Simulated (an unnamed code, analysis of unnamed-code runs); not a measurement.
# The vacancy V_La in La2O3 (P-3m1) at charge 0

One charge state (0) of a vacancy in La2O3 (P-3m1), run in a cell of 90 host atoms with 1 La taken out.

Program: the unnamed code. Level of theory: plane-wave PAW DFT, PBE; relaxation and single points of a defect supercell. Results are calculated unless marked as measured.

## Step 1: The structure

The cell holds 89 atoms: 35 La and 54 O. Its edges and angles: a = 11.822 Å, b = 11.822 Å, c = 12.376 Å, α = 90.0°, β = 90.0°, γ = 120.0°. It derives from La2O3 (space group P-3m1). Nearest the centre at fractional (0.556, 0.444, 0.376): O34 at 2.37 Å, O73 at 2.37 Å, O43 at 2.37 Å, O42 at 2.46 Å, O79 at 2.74 Å, O89 at 2.74 Å, O49 at 2.74 Å, O47 at 3.73 Å.

As a file:

```xyz
89
Lattice="11.8217 0.0000 0.0000 -5.9109 10.2379 0.0000 0.0000 0.0000 12.3757" Properties=species:S:1:pos:R:3 pbc="T T T"
La    1.9703    1.1375    4.6572
La    0.0000    2.2751    1.5307
O     1.9703    1.1375    2.1948
O     0.0000    2.2751    3.9931
O     0.0000    0.0000    0.0000
La    1.9703    1.1375   10.8450
La    0.0000    2.2751    7.7186
O     1.9703    1.1375    8.3826
O     0.0000    2.2751   10.1810
O     0.0000    0.0000    6.1879
La    0.0000    4.5502    4.6572
La   -1.9703    5.6877    1.5307
O     0.0000    4.5502    2.1948
O    -1.9703    5.6877    3.9931
O    -1.9703    3.4126    0.0000
La    0.0000    4.5502   10.8450
La   -1.9703    5.6877    7.7186
O     0.0000    4.5502    8.3826
O    -1.9703    5.6877   10.1810
O    -1.9703    3.4126    6.1879
La   -1.9703    7.9628    4.6572
La   -3.9406    9.1004    1.5307
O    -1.9703    7.9628    2.1948
O    -3.9406    9.1004    3.9931
O    -3.9406    6.8253    0.0000
La   -1.9703    7.9628   10.8450
La   -3.9406    9.1004    7.7186
O    -1.9703    7.9628    8.3826
O    -3.9406    9.1004   10.1810
O    -3.9406    6.8253    6.1879
La    5.9109    1.1375    4.6572
La    3.9406    2.2751    1.5307
O     5.9109    1.1375    2.1948
O     3.9406    2.2751    3.9931
O     3.9406    0.0000    0.0000
La    5.9109    1.1375   10.8450
La    3.9406    2.2751    7.7186
O     5.9109    1.1375    8.3826
O     3.9406    2.2751   10.1810
O     3.9406    0.0000    6.1879
La    1.9703    5.6877    1.5307
O     3.9406    4.5502    2.1948
O     1.9703    5.6877    3.9931
O     1.9703    3.4126    0.0000
La    3.9406    4.5502   10.8450
La    1.9703    5.6877    7.7186
O     3.9406    4.5502    8.3826
O     1.9703    5.6877   10.1810
O     1.9703    3.4126    6.1879
La    1.9703    7.9628    4.6572
La    0.0000    9.1004    1.5307
O     1.9703    7.9628    2.1948
O     0.0000    9.1004    3.9931
O     0.0000    6.8253    0.0000
La    1.9703    7.9628   10.8450
La    0.0000    9.1004    7.7186
O     1.9703    7.9628    8.3826
O     0.0000    9.1004   10.1810
O     0.0000    6.8253    6.1879
La    9.8514    1.1375    4.6572
La    7.8811    2.2751    1.5307
O     9.8514    1.1375    2.1948
O     7.8811    2.2751    3.9931
O     7.8811    0.0000    0.0000
La    9.8514    1.1375   10.8450
La    7.8811    2.2751    7.7186
O     9.8514    1.1375    8.3826
O     7.8811    2.2751   10.1810
O     7.8811    0.0000    6.1879
La    7.8811    4.5502    4.6572
La    5.9109    5.6877    1.5307
O     7.8811    4.5502    2.1948
O     5.9109    5.6877    3.9931
O     5.9109    3.4126    0.0000
La    7.8811    4.5502   10.8450
La    5.9109    5.6877    7.7186
O     7.8811    4.5502    8.3826
O     5.9109    5.6877   10.1810
O     5.9109    3.4126    6.1879
La    5.9109    7.9628    4.6572
La    3.9406    9.1004    1.5307
O     5.9109    7.9628    2.1948
O     3.9406    9.1004    3.9931
O     3.9406    6.8253    0.0000
La    5.9109    7.9628   10.8450
La    3.9406    9.1004    7.7186
O     5.9109    7.9628    8.3826
O     3.9406    9.1004   10.1810
O     3.9406    6.8253    6.1879
```

Known beforehand: the electronic dielectric constant, (4.91, 4.91, 4.84), and the static one, (26.30, 26.30, 27.07), from a response run on this crystal (DFPT, PBEsol) at that run's own cell.

The cell's shortest repeat is 11.8 Å.

Spin is on, and the cell's moment is fixed at 3 μB.

## Step 2: Relaxing the atoms, PBE

Random displacements of about 0.05 Å break the site symmetry at the start, so that the relaxation can reach a distorted minimum if there is one. Forces are taken at the zone centre alone. The moment is locked at 3 μB to get this spin state; other moments, where tried, are runs of their own.

The input, q0_M3.relax_smeared/input.yaml:

```yaml
crystal:
  lattice:
    - [3.94057268, -3.0e-08, 0.0]
    - [-1.97028632, 3.41263606, 0.0]
    - [0.0, 0.0, 6.1878595]
  atoms:
    - { symbol: La, position: [0.66666667, 0.33333333, 0.75262921] }
    - { symbol: La, position: [0.33333333, 0.66666667, 0.24737079] }
    - { symbol: O, position: [0.66666667, 0.33333333, 0.35468773] }
    - { symbol: O, position: [0.33333333, 0.66666667, 0.64531227] }
    - { symbol: O, position: [0.0, 0.0, 0.0] }
  supercell: [3, 3, 2]
  defects: [{ vacancy: 40 }]
basis:
  ecutwfc: 420
  xc_grid: 2
hamiltonian:
  xc: pbe
  pseudopotentials: { kind: paw, paw: { folder: soft_1 } }
kpoints:
  mp_grid: { grid: [1, 1, 1] }
magnetization:
  spin_polarized: true
  initial_magnetization: 3
  spin_locking: { lock_magnetization: hard }
scf:
  occupations: { method: fermi_dirac, width: 0.01 }
  max_iter: 80
output:
  forces: true
  charged_corrections: { epsilon: [4.91, 4.91, 4.84], static_epsilon: [26.3, 26.3, 27.07] }
relax:
  f_tol: 0.01
  max_steps: 80
  random_displacement: { amplitude: 0.05, seed: 3942 }
checkpoint:
  write: "../q0_M3.relax_smeared.run"
  compress: false
  write_wavefunctions: true
  write_every: 100000
```

Launch:

```bash
dft run input.yaml --threads 4 --pin off --max-ram 11304MiB --backend cpu --events-out ev --progress --plain --runs-dir out
```

Numbers of over 12 decimals in the logs are rounded to 6 here.

Output:

```text
[... repeated set-up lines and file paths are left out, and long positions are rounded to six places ...]
Engine: dft, aarch64-unknown-linux-gnu
Pseudopotentials: kind: paw
Pseudopotential: La, paw, valence charge 11, recommended cutoff 420 eV (normal), soft_1/La.paw
Pseudopotential: O, paw, valence charge 6, recommended cutoff 420 eV (normal), soft_1/O.paw
Functional definition: PBE
  parameter kappa = 0.804
  parameter beta = 0.066725
  exchange = pbe_x(kappa = kappa, mu = beta*pi^2/3)
  correlation = pbe_c(beta = beta)
Crystal: 89 atoms, lattice volume = 1497.829 Å³
Basis set: ecut = 420 eV, 29333 PW (Γ), exchange–correlation on 160×160×180 points (8 copies of the dense FFT grid, shifted against one another)
Bands: 445, of which v1, the nominal top of the filled ones, is band 355 counted from 1 (354 counted from 0)
Symmetry: 1 space group operations
k-points: 1
Non-local potential: La, projectors of the file, l = 0: 3, l = 1: 2, l = 2: 2, l = 3: 3
Non-local potential: O, projectors of the file, l = 0: 2, l = 1: 2, l = 2: 1
PAW form: soft (Blöchl's): semilocal exchange-correlation on the pseudo side does not see the compensation charge
PAW one-centre angular grid: La, 590 points (default); XC on 64 Gauss nodes
PAW one-centre angular grid: O, 110 points (default); XC on 64 Gauss nodes
Initial density: superposition of atomic densities (chi_scale 0.1, normalization cell, long waves kept (reshape's long-wave potential 0.43 eV rms))
Starting moments: Σ|m| = 3 μB on 89 of 89 sites
Initial wavefunctions: pseudopotential atomic-orbital guess
Functional: x = pbe(κ = 0.804, μ = 0.219515), c = pbe(β = 0.066725)
SCF iter   1: F=—  HF=-249574.756285 eV  |F-HF|=—  |Δ(HF+E_count)|=         —  Δρ=4.17e-2 (↑3.45e-2 ↓4.17e-2)  dr2=1.14e2  dr2_m=7.84e-1  M=3.000 μB ∫|m|=3.176 μB  β_m=0.30  ethr=3.10e-3  ⟨swp⟩=5.0  Hψ=3680  notcnv=0
preconditioner: auto → Resta (q_TF=auto, 2.409 Å⁻¹)  ε∞=5.7  [insulator: Δε(μ)=0.182 eV  Ē_g=11.239 eV  σ=0.010 eV  W_gap=1.00  n_scr=362 (ndim 8)  ℏωp=24.3 eV  f_vac=0.003  D(μ)=0.02/eV (n_scr^D=0)  ε∞_Penn≈5.7]
spin=Collinear: Resta preconditioning applied to the charge; magnetization (m = ρ↑ − ρ↓) channel mixes plain (no charge-response kernel on spin).
SCF iter   2: F=—  HF=-249561.284919 eV  |F-HF|=—  |Δ(HF+E_count)|=    1.35e1  Δρ=1.75e-2 (↑1.62e-2 ↓1.75e-2)  dr2=2.01e1  dr2_m=7.49e-1  M=3.000 μB ∫|m|=3.191 μB  β_m=0.34  ethr=3.10e-3  ⟨swp⟩=5.0  Hψ=1707  notcnv=0  defer=165
SCF iter   3: F=—  HF=-249560.871958 eV  |F-HF|=—  |Δ(HF+E_count)|=   4.13e-1  Δρ=1.80e-2 (↑1.10e-2 ↓1.80e-2)  dr2=1.59e1  dr2_m=8.09e-1  M=3.000 μB ∫|m|=3.255 μB  β_m=0.49  ethr=2.83e-3  ⟨swp⟩=4.5  Hψ=1090  notcnv=0  defer=165
SCF iter   4: F=—  HF=-249562.017924 eV  |F-HF|=—  |Δ(HF+E_count)|=    1.15e0  Δρ=2.53e-2 (↑8.95e-3 ↓2.53e-2)  dr2=2.48e1  dr2_m=1.32e0  M=3.000 μB ∫|m|=3.415 μB  β_m=0.42  ethr=2.25e-3  ⟨swp⟩=5.0  Hψ=1354  notcnv=0  defer=165
SCF iter   5: F=—  HF=-249560.957310 eV  |F-HF|=—  |Δ(HF+E_count)|=    1.06e0  Δρ=1.67e-2 (↑4.67e-3 ↓1.67e-2)  dr2=8.82e0  dr2_m=6.18e-1  M=3.000 μB ∫|m|=3.366 μB  β_m=0.34  ethr=2.25e-3  ⟨swp⟩=5.5  Hψ=1312  notcnv=0  defer=165
SCF iter   6: F=—  HF=-249560.292077 eV  |F-HF|=—  |Δ(HF+E_count)|=   6.65e-1  Δρ=1.06e-2 (↑2.46e-3 ↓1.06e-2)  dr2=3.12e0  dr2_m=3.37e-1  M=3.000 μB ∫|m|=3.376 μB  β_m=0.54  ethr=1.24e-3  ⟨swp⟩=4.5  Hψ=1207  notcnv=0  defer=165
SCF iter   7: F=—  HF=-249560.431359 eV  |F-HF|=—  |Δ(HF+E_count)|=   1.39e-1  Δρ=9.84e-3 (↑2.87e-3 ↓9.84e-3)  dr2=2.90e0  dr2_m=2.30e-1  M=3.000 μB ∫|m|=3.371 μB  β_m=0.44  ethr=4.40e-4  ⟨swp⟩=6.0  Hψ=1485  notcnv=0  defer=166
SCF iter   8: F=—  HF=-249560.308401 eV  |F-HF|=—  |Δ(HF+E_count)|=   1.23e-1  Δρ=4.17e-3 (↑1.43e-3 ↓4.17e-3)  dr2=5.30e-1  dr2_m=4.14e-2  M=3.000 μB ∫|m|=3.360 μB  β_m=0.49  ethr=4.09e-4  ⟨swp⟩=5.0  Hψ=848  notcnv=0  defer=165
SCF iter   9: F=—  HF=-249560.386631 eV  |F-HF|=—  |Δ(HF+E_count)|=   7.82e-2  Δρ=5.35e-3 (↑1.20e-3 ↓5.35e-3)  dr2=8.96e-1  dr2_m=7.49e-2  M=3.000 μB ∫|m|=3.370 μB  β_m=0.39  ethr=7.47e-5  ⟨swp⟩=6.0  Hψ=1348  notcnv=0  defer=165
SCF iter  10: F=—  HF=-249560.390391 eV  |F-HF|=—  |Δ(HF+E_count)|=   3.76e-3  Δρ=2.49e-3 (↑7.74e-4 ↓2.49e-3)  dr2=1.85e-1  dr2_m=1.54e-2  M=3.000 μB ∫|m|=3.362 μB  β_m=0.36  ethr=7.47e-5  ⟨swp⟩=4.5  Hψ=1116  notcnv=0  defer=165
SCF iter  11: F=—  HF=-249560.396205 eV  |F-HF|=—  |Δ(HF+E_count)|=   5.81e-3  Δρ=1.96e-3 (↑4.47e-4 ↓1.96e-3)  dr2=1.15e-1  dr2_m=1.15e-2  M=3.000 μB ∫|m|=3.361 μB  β_m=0.33  ethr=2.61e-5  ⟨swp⟩=5.0  Hψ=1133  notcnv=0  defer=165
SCF iter  12: F=—  HF=-249560.404948 eV  |F-HF|=—  |Δ(HF+E_count)|=   8.74e-3  Δρ=6.33e-4 (↑2.92e-4 ↓6.33e-4)  dr2=1.48e-2  dr2_m=1.09e-3  M=3.000 μB ∫|m|=3.362 μB  β_m=0.43  ethr=1.62e-5  ⟨swp⟩=4.5  Hψ=756  notcnv=0  defer=165
SCF iter  13: F=—  HF=-249560.413101 eV  |F-HF|=—  |Δ(HF+E_count)|=   8.15e-3  Δρ=5.69e-4 (↑2.16e-4 ↓5.69e-4)  dr2=1.02e-2  dr2_m=7.66e-4  M=3.000 μB ∫|m|=3.360 μB  β_m=0.35  ethr=2.09e-6  ⟨swp⟩=4.5  Hψ=1203  notcnv=0  defer=167
SCF iter  14: F=—  HF=-249560.415690 eV  |F-HF|=—  |Δ(HF+E_count)|=   2.59e-3  Δρ=3.34e-4 (↑8.81e-5 ↓3.34e-4)  dr2=2.80e-3  dr2_m=3.51e-4  M=3.000 μB ∫|m|=3.360 μB  β_m=0.37  ethr=1.44e-6  ⟨swp⟩=3.5  Hψ=1071  notcnv=0  defer=165
SCF iter  15: F=—  HF=-249560.416670 eV  |F-HF|=—  |Δ(HF+E_count)|=   9.80e-4  Δρ=1.90e-4 (↑4.48e-5 ↓1.90e-4)  dr2=6.15e-4  dr2_m=1.27e-4  M=3.000 μB ∫|m|=3.359 μB  β_m=0.67  ethr=3.94e-7  ⟨swp⟩=2.0  Hψ=1059  notcnv=0  defer=165
SCF iter  16: F=—  HF=-249560.418194 eV  |F-HF|=—  |Δ(HF+E_count)|=   1.52e-3  Δρ=3.39e-4 (↑5.77e-5 ↓3.39e-4)  dr2=3.29e-3  dr2_m=3.28e-4  M=3.000 μB ∫|m|=3.359 μB  β_m=0.47  ethr=8.68e-8  ⟨swp⟩=2.0  Hψ=1476  notcnv=0  defer=165  recentre
SCF iter  17: F=—  HF=-249560.418144 eV  |F-HF|=—  |Δ(HF+E_count)|=   5.09e-5  Δρ=1.40e-4 (↑2.50e-5 ↓1.40e-4)  dr2=4.83e-4  dr2_m=6.62e-5  M=3.000 μB ∫|m|=3.358 μB  β_m=0.40  ethr=8.68e-8  ⟨swp⟩=2.0  Hψ=1304  notcnv=0  defer=165
SCF iter  18: F=—  HF=-249560.418151 eV  |F-HF|=—  |Δ(HF+E_count)|=   7.50e-6  Δρ=1.03e-4 (↑1.69e-5 ↓1.03e-4)  dr2=2.78e-4  dr2_m=3.28e-5  M=3.000 μB ∫|m|=3.358 μB  β_m=0.29  ethr=6.82e-8  ⟨swp⟩=2.0  Hψ=823  notcnv=0  defer=165
SCF iter  19: F=—  HF=-249560.418150 eV  |F-HF|=—  |Δ(HF+E_count)|=   1.53e-6  Δρ=2.85e-5 (↑1.33e-5 ↓2.85e-5)  dr2=1.92e-5  dr2_m=3.71e-6  M=3.000 μB ∫|m|=3.358 μB  β_m=0.36  ethr=3.92e-8  ⟨swp⟩=2.0  Hψ=755  notcnv=0  defer=165
SCF iter  20: F=—  HF=-249560.418154 eV  |F-HF|=—  |Δ(HF+E_count)|=   4.51e-6  Δρ=1.71e-5 (↑6.63e-6 ↓1.71e-5)  dr2=7.19e-6  dr2_m=8.97e-7  M=3.000 μB ∫|m|=3.358 μB  β_m=0.33  ethr=2.71e-9  ⟨swp⟩=2.0  Hψ=1302  notcnv=0  defer=165
[...]
SCF iter   1: F=—  HF=-249562.624839 eV  |F-HF|=—  |Δ(HF+E_count)|=         —  Δρ=3.62e-4 (↑7.35e-5 ↓3.62e-4)  dr2=4.38e-3  dr2_m=4.24e-4  M=3.000 μB ∫|m|=3.430 μB  β_m=0.30  ethr=1.67e-6  ⟨swp⟩=5.0  Hψ=2356  notcnv=0  defer=162
SCF iter   2: F=—  HF=-249562.625127 eV  |F-HF|=—  |Δ(HF+E_count)|=   2.89e-4  Δρ=6.49e-4 (↑1.11e-4 ↓6.49e-4)  dr2=1.41e-2  dr2_m=1.14e-3  M=3.000 μB ∫|m|=3.429 μB  β_m=0.21  ethr=6.18e-7  ⟨swp⟩=2.0  Hψ=1296  notcnv=0  defer=162  recentre
SCF iter   3: F=—  HF=-249562.624675 eV  |F-HF|=—  |Δ(HF+E_count)|=   4.53e-4  Δρ=1.16e-4 (↑5.62e-5 ↓1.16e-4)  dr2=3.74e-4  dr2_m=4.91e-5  M=3.000 μB ∫|m|=3.429 μB  β_m=0.24  ethr=6.18e-7  ⟨swp⟩=2.0  Hψ=844  notcnv=0  defer=162
SCF iter   4: F=—  HF=-249562.624653 eV  |F-HF|=—  |Δ(HF+E_count)|=   2.20e-5  Δρ=5.75e-5 (↑3.96e-5 ↓5.75e-5)  dr2=8.46e-5  dr2_m=1.19e-5  M=3.000 μB ∫|m|=3.429 μB  β_m=0.28  ethr=5.28e-8  ⟨swp⟩=1.5  Hψ=738  notcnv=0  defer=162
SCF iter   5: F=—  HF=-249562.625789 eV  |F-HF|=—  |Δ(HF+E_count)|=   1.14e-3  Δρ=1.97e-5 (↑1.40e-5 ↓1.97e-5)  dr2=1.36e-5  dr2_m=1.31e-6  M=3.000 μB ∫|m|=3.429 μB  β_m=0.29  ethr=1.19e-8  ⟨swp⟩=2.0  Hψ=1318  notcnv=0  defer=162
SCF iter   6: F=—  HF=-249562.625789 eV  |F-HF|=—  |Δ(HF+E_count)|=   7.83e-8  Δρ=1.06e-5 (↑6.67e-6 ↓1.06e-5)  dr2=4.59e-6  dr2_m=2.50e-7  M=3.000 μB ∫|m|=3.429 μB  β_m=0.35  ethr=1.92e-9  ⟨swp⟩=2.0  Hψ=1125  notcnv=0  defer=162
SCF iter   7: F=—  HF=-249562.625789 eV  |F-HF|=—  |Δ(HF+E_count)|=   1.72e-7  Δρ=1.71e-5 (↑4.69e-6 ↓1.71e-5)  dr2=7.99e-6  dr2_m=8.18e-7  M=3.000 μB ∫|m|=3.429 μB  β_m=0.29  ethr=6.48e-10  ⟨swp⟩=2.0  Hψ=1328  notcnv=0  defer=162
SCF iter   8: F=—  HF=-249562.625789 eV  |F-HF|=—  |Δ(HF+E_count)|=   2.58e-7  Δρ=3.80e-6 (↑2.30e-6 ↓3.80e-6)  dr2=4.74e-7  dr2_m=3.26e-8  M=3.000 μB ∫|m|=3.429 μB  β_m=0.33  ethr=6.48e-10  ⟨swp⟩=2.0  Hψ=1070  notcnv=0  defer=162
iter 9 did not close the SCF: its close was put off for a magnetic moment that had not settled (scf_convergence_deferred on its scf_iter line)
SCF iter   9: F=-249562.625789 eV  HF=-249562.625789 eV  |F-HF|=6.02e-9  |Δ(HF+E_count)|=   6.94e-8  Δρ=1.64e-6 (↑1.16e-6 ↓1.64e-6)  dr2=9.42e-8  dr2_m=8.25e-9  M=3.000 μB ∫|m|=3.429 μB  β_m=0.39  ethr=1.41e-11  ⟨swp⟩=2.0  Hψ=2974  notcnv=0
iter 10 did not close the SCF: its close was put off for a magnetic moment that had not settled (scf_convergence_deferred on its scf_iter line)
SCF iter  10: F=-249562.625789 eV  HF=-249562.625789 eV  |F-HF|=3.64e-9  |Δ(HF+E_count)|=   3.06e-8  Δρ=1.16e-6 (↑7.68e-7 ↓1.16e-6)  dr2=4.74e-8  dr2_m=3.61e-9  M=3.000 μB ∫|m|=3.429 μB  β_m=0.43  ethr=1.33e-11  ⟨swp⟩=2.0  Hψ=2067  notcnv=0
iter 11 did not close the SCF: its close was put off for a magnetic moment that had not settled (scf_convergence_deferred on its scf_iter line)
SCF iter  11: F=-249562.625789 eV  HF=-249562.625789 eV  |F-HF|=3.68e-8  |Δ(HF+E_count)|=   1.80e-8  Δρ=1.31e-6 (↑3.82e-7 ↓1.31e-6)  dr2=5.50e-8  dr2_m=5.39e-9  M=3.000 μB ∫|m|=3.429 μB  β_m=0.37  ethr=6.69e-12  ⟨swp⟩=1.0  Hψ=2196  notcnv=0
SCF iter  12: F=-249562.625789 eV  HF=-249562.625789 eV  |F-HF|=3.20e-10  |Δ(HF+E_count)|=   3.09e-9  Δρ=4.46e-7 (↑2.35e-7 ↓4.46e-7)  dr2=6.36e-9  dr2_m=5.44e-10  M=3.000 μB ∫|m|=3.429 μB  ethr=6.69e-12  ⟨swp⟩=2.0  Hψ=1696  notcnv=0
SCF 12 converged in 12 iterations: F = -249562.625789 eV  dr2 = 6.36e-9
relax step  12: F+E_penalty+E_count = -249562.62578897 eV  Δ(F+E_penalty+E_count) = -2.096e-4 eV  max|allowed force component| = 6.889e-3 eV/Å  Δτ_max = 0.0052 Å  (12 SCF iters, accepted)
NSCF: frozen V_eff on 1 k-points
the band table was solved once a step of the walk had ended and its energy, with any forces and stress, was formed, with the checks that follow a solve (4722 applications of the Hamiltonian). They found nothing against the state; [...]
SCF converged after 12 iterations
Stability checked in part: among states of this total moment the steps that led to this state did not find it unstable. No probe was made; neither looks for a lower state of another moment (fixed_total_moment; see scf.lower_state_search)
Magnetization: 3.0000 μB (356.0000 up, 353.0000 down)
Absolute magnetization: 3.4363 μB (∫|ρ↑−ρ↓|, with the PAW one-centre terms)
Spin contamination: 0.0073 ħ² per cell (⟨S²⟩ above its minimum at these occupations)
Per-site moments (μB) at R_I (Å): [(-0.000398856, 0.947274), (0.00267035, 0.972114), (0.029848, 0.968106), [... 86 left out ...]
Free energy (F): -249562.625789 eV
Harris-Foulkes:  -249562.625789 eV  (|F-HF|=3.20e-10)
Internal energy: -249562.624338 eV  (E = F + TS)
E sigma→0 (E₀):  -249562.625064 eV
Entropy (-TS):   -0.001451 eV (-0.016 meV/atom)
Fermi energy:    9.032934 (↑ 10.958637, ↓ 9.032828) eV
--- Per-component energies (eV) ---
  E_band       = -565.512841
  E_kinetic    = 15653.602643
  E_local      = -28853.401422  (includes V_loc(G=0)·N_el)
  E_nonlocal   = 5876.729971
  E_hartree    = 10861.447570
  E_xc         = -8924.118567
  E_vxc        = -10081.276879  (∫ρ·V_xc dr)
  E_paw        = -198358.747930  (= ΣΔE_a)
  E_vpaw       = -4884.101929  (= ΣTr[D̂ρ^β])
  E_aug_tail   = 0.040705  (compensation charges beyond the density's cutoff)
  E_ewald      = -45818.177309
  E_smearing   = -0.001451  (= −TS)
  E_closure    = 0.000000  (closes the sum)
  Σ components = -249562.625789   (vs F -249562.625789, Δ=0.00e0)
--- Forces (eV/Å), atoms counted from 1 ---
  atom   1  La     0.00013586    -0.00083032     0.00231554
  atom   2  La    -0.00183251    -0.00059548     0.00271021
  [... 31 atoms left out ...]
  atom  34  O      0.00010380     0.00156626    -0.00122198
  [... 2 atoms left out ...]
  atom  37  La    -0.00060305    -0.00189869    -0.00281879
  [... 4 atoms left out ...]
  atom  42  O      0.00059821    -0.00041828    -0.00098845
  atom  43  O      0.00171820    -0.00058195    -0.00278267
  [... 3 atoms left out ...]
  atom  47  O      0.00021240    -0.00017004     0.00575343
  [... 1 atom left out ...]
  atom  49  O     -0.00085049    -0.00096157     0.00130181
  [... 23 atoms left out ...]
  atom  73  O     -0.00192183    -0.00058300    -0.00218884
  [... 2 atoms left out ...]
  atom  76  La     0.00132035     0.00117057    -0.00381415
  [... 2 atoms left out ...]
  atom  79  O      0.00086514    -0.00037838     0.00167860
  [... 9 atoms left out ...]
  atom  89  O      0.00011610     0.00148893     0.00138281
  max |Σ_I F_I| component: 2.93e-5 eV/Å
--- Band table (eV) ---
  k-point 0 ↑: bands = ["-20.8239", "-20.7677", "-20.7180", "-20.7179", [... 437 left out ...] "14.2373", "14.2412", "14.2414", "14.2415"]
  k-point 0 ↓: bands = ["-20.8232", "-20.7672", "-20.7185", "-20.7185", [... 437 left out ...] "14.2382", "14.2422", "14.2423", "14.2436"]
--- Relaxed structure (12 steps of the walk, 11 accepted, 0 SCFs on fresh bases) ---
  F+E_penalty+E_count = -249562.62578897 eV   max|allowed force component| = 6.889e-3 eV/Å
  atoms:
    - { symbol: La, position: [0.226638, 0.115145, 0.375637] }
    - { symbol: La, position: [0.109327, 0.221285, 0.121889] }
    [... 31 atoms left out ...]
    - { symbol: O, position: [0.438536, 0.209736, 0.315752] }
    [... 2 atoms left out ...]
    - { symbol: La, position: [0.445495, 0.223626, 0.622354] }
    [... 4 atoms left out ...]
    - { symbol: O, position: [0.555988, 0.444655, 0.097471] }
    - { symbol: O, position: [0.438520, 0.562096, 0.315802] }
    [... 3 atoms left out ...]
    - { symbol: O, position: [0.555991, 0.444627, 0.671919] }
    [... 1 atom left out ...]
    - { symbol: O, position: [0.304793, 0.319024, 0.510772] }
    [... 23 atoms left out ...]
    - { symbol: O, position: [0.790904, 0.562087, 0.315767] }
    [... 2 atoms left out ...]
    - { symbol: La, position: [0.776995, 0.555119, 0.622360] }
    [... 2 atoms left out ...]
    - { symbol: O, position: [0.681574, 0.319003, 0.510773] }
    [... 9 atoms left out ...]
    - { symbol: O, position: [0.681583, 0.695814, 0.510785] }
```

The job ended after 12 min (4 threads of Arm Neoverse V1, shared host; peak memory 4 GiB).

(Part 1 of 2 ends here.)

[Logs are printed without paths, hosts, clocks, repeated set-up lines and the standing remarks that a program may print on its own settings, such as how far it seeks lower states.]

[Hosts, paths, dates, database ids (printed as entryN), source tags and the programs' standing remarks are cut or masked in the printed files.]

[A defect's name tells the site on which it was built; relaxed atoms can leave that site.]

[For some hosts the program warned that the k-mesh of the response run may be too coarse for force constants and the static dielectric constant; such warnings are not shown here.]
